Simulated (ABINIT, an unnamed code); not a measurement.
Computed results, one entry a study.

**Cs (Im-3m): electron-phonon coupling**

It takes space group Im-3m (No. 229, cubic). The conventional cell has a = 6.163 Å, b = 6.163 Å, c = 6.163 Å, α = 90.00°, β = 90.00°, γ = 90.00°.

```
Cs
1.0
    -3.08162    3.08162    3.08162
     3.08162   -3.08162    3.08162
     3.08162    3.08162   -3.08162
Cs
1
Direct
  0.00000 0.00000 0.00000
```

```yaml
method: DFT PBE, scalar-relativistic, plane waves, PseudoDojo norm-conserving pseudopotentials
program: ABINIT 10.8.3
settings_of_one_run: cutoff 19 Ha, 8×8×8 k-mesh, nonlocal form Legendre, Gaussian occupations, smearing width 0.01 Ha, tolvrs 1.00e-10, 4×4×4 q-mesh
notes: The program’s warnings: ASR/=0 not allowed with q/=0 => ASR reset to 0 locally 
. These are harmonic frequencies at zero temperature: anharmonic shifts and linewidths and thermal expansion are left out. Spin-orbit coupling is left out, which can matter for the heavy elements here. In a metal the frequencies hang on the k mesh and the smearing, most of all near Kohn anomalies.
space_group_after_relaxation: Im-3m
volume_per_atom: 117.1 Å³
q_mesh: 4×4×4
lowest_mode_on_the_q_mesh_acoustic_ones_at_the_zone_centre_apart: 5.03 cm⁻¹
zero_point_energy_per_atom: 4.14 meV
heat_capacity_at_300_k: 24.9 J/(mol atoms K)
vibrational_entropy_at_300_k: 82.7 J/(mol atoms K)
electron_phonon_coupling_constant: 0.148
logarithmic_mean_frequency_weighted_by_the_coupling: 28.5 K
density_of_states_at_the_fermi_level: 1.38 states/eV/cell
imaginary_modes_on_the_q_mesh: none
```

These meshes don't fix the electron-phonon coupling of Cs (Im-3m): λ on the q mesh runs from 0.15 to 0.24 with the way of summing, weak coupling throughout. Cs (Im-3m) is dynamically stable on the 4×4×4 mesh; its spectrum reaches 35 cm⁻¹.

Measured cost of this study's runs, whether or not they are used above (ABINIT, PBE, Cs, 1 atom), on shared hosts:

| run | k-mesh | cutoff | q-mesh | hardware | runs | wall time |
| --- | --- | --- | --- | --- | --- | --- |
| single point | 4×4×4 | 19 Ha | – | 4 MPI ranks of Arm Neoverse V2 | 1 | 3.4 s |
| relax cell and atoms | 6×6×6 | 25 Ha | – | 4 MPI ranks of Arm Neoverse V2 | 1 | 33 s |
| single point | 8×8×8 | 19 Ha | – | 4 MPI ranks of Arm Neoverse V2 | 1 | 10 s |
| zone-centre linear response | 8×8×8 | 19 Ha | – | 4 MPI ranks of Arm Neoverse V2 | 1 | 18 s |
| phonons by linear response | 8×8×8 | 19 Ha | 4×4×4 | 4 MPI ranks of Arm Neoverse V2 | 1 | 20 min |
| phonon dispersion | 8×8×8 | 19 Ha | 4×4×4 | 1 thread of Arm Neoverse V2 | 1 | 0.53 s |
| phonon density of states | 8×8×8 | 19 Ha | 4×4×4 | 1 thread of Arm Neoverse V2 | 1 | 0.52 s |
| non-self-consistent bands | 16×16×16 | 19 Ha | – | 4 MPI ranks of Arm Neoverse V2 | 1 | 28 s |
| electron-phonon coupling | 16×16×16 | 19 Ha | 4×4×4 | 4 MPI ranks of Arm Neoverse V2 | 3 | 1.7 to 3.7 min each |

Each time is that of one step. Some steps read the files of earlier runs, which need not all be listed here.

[Host names and launcher messages were left out of these logs when they were recorded.]

[Logs are printed without paths, hosts, clocks, repeated set-up lines and the standing remarks that a program may print on its own settings, such as how far it seeks lower states.]

[Hosts, paths, dates, database ids (printed as entryN), source tags and the programs' standing remarks are cut or masked in the printed files.]
